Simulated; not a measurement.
# Gap against volume in glassy nearly rigid 58SiO2-7Al2O3-4FeO-16MgO-13CaO-2Na2O (mol %), from a frame at 1700 K, (126 atoms)

Density of this cell: 2.46 g/cm³. The cell holds 126 atoms: 26 Si, 6 Al, 2 Fe, 7 Mg, 6 Ca, 2 Na and 77 O. Cell: a = 12.219 Å, b = 12.215 Å, c = 12.192 Å, α = 89.2°, β = 88.5°, γ = 86.2°. The starting structure: 126 atoms (26 Si, 6 Al, 2 Fe, 7 Mg, 6 Ca, 2 Na, 77 O) placed at random at 2.58 g/cm³, melted at 3000 K for 20 ps at fixed volume with the Buckingham and Coulomb pair potential of Guillot and Sator (Geochim. Cosmochim. Acta 71, 1249 (2007)) with the boron terms of Wang et al. (J. Non-Cryst. Solids 498, 294 (2018)). Snapshot at the end of a hold of 10 ps at 1700 K and fixed volume.

Calculated with an electronic-structure code: Kohn-Sham DFT, RPBE, PAW (set soft_2), plane waves; cutoff 420 eV, Γ point, gaussian smearing of 0.05 eV, spin polarised, started with 2 parallel moments, ending at -8.0 μB in the cell. The relaxed cell was scaled evenly and the atoms were relaxed at each volume. The gap is that between the highest filled and the lowest empty Kohn-Sham level on the run's k-points.

| volume (Å³/atom) | gap (eV) |
| --- | --- |
| 13.540 | 0.347 |
| 13.972 | 0.4118 |
| 14.404 | 0.4937 |
| 14.836 | ? |
| 15.268 | 0.6139 |

Task: Fit a straight line in ln V to the rows given and interpolate to the withheld row.

Worked fit:

A volume deformation potential makes the spacing linear in u = ln(V/V0), with V0 = 14.404 Å³ the relaxed volume; v is the spacing.

| u = ln(V/V0) | v (eV) |
| --- | --- |
| -0.0618749 | 0.347 |
| -0.0304592 | 0.4118 |
| 0 | 0.4937 |
| 0.0582690 | 0.6139 |

With n = 4: mean u = -0.00851630, mean v = 0.4666, Σ(u − ū)² = 0.0078614, Σ(u − ū)(v − v̄) = 0.017652. Slope b = 0.017652 / 0.0078614 = 2.2454; intercept a = v̄ − b ū = 0.48572.

At the withheld volume u = 0.02956, and v = a + b u.

Prediction at 14.836: 0.5521 eV. The run gave 0.5547 eV, so the fit is low by 0.0026 eV (0.47 % of the value).

The slope, +2.25 eV, says that the spacing widens on expansion. Among the rows given, the largest miss of the fit is at 14.404, by 0.0080 eV (3.0 % of the range of the table).

Limits: The table spans 12 % in volume, wide for a linear law. Semilocal functionals tend to put gaps under measured ones. Only the Γ point is sampled. Defect or tail levels can set the spacing of a disordered cell. Without a Hubbard term or exact exchange, open shells on Fe are likely too delocalised.

Wall times in the study that this comes from, which may hold more runs than are used here (RPBE, spin-polarised, Na2Ca6Mg7Al6Fe2Si26O77, 126 atoms, k-mesh 1×1×1, cutoff 420 eV), all on 4 threads of Arm Neoverse V2, shared host:

| run | runs | wall time |
| --- | --- | --- |
| SCF and DOS | 1 | 2.3 min |
| relaxation of atoms | 4 | 7.4 to 12 min each |

[Hosts, paths, dates, database ids (printed as entryN), source tags and the programs' standing remarks are cut or masked in the printed files.]
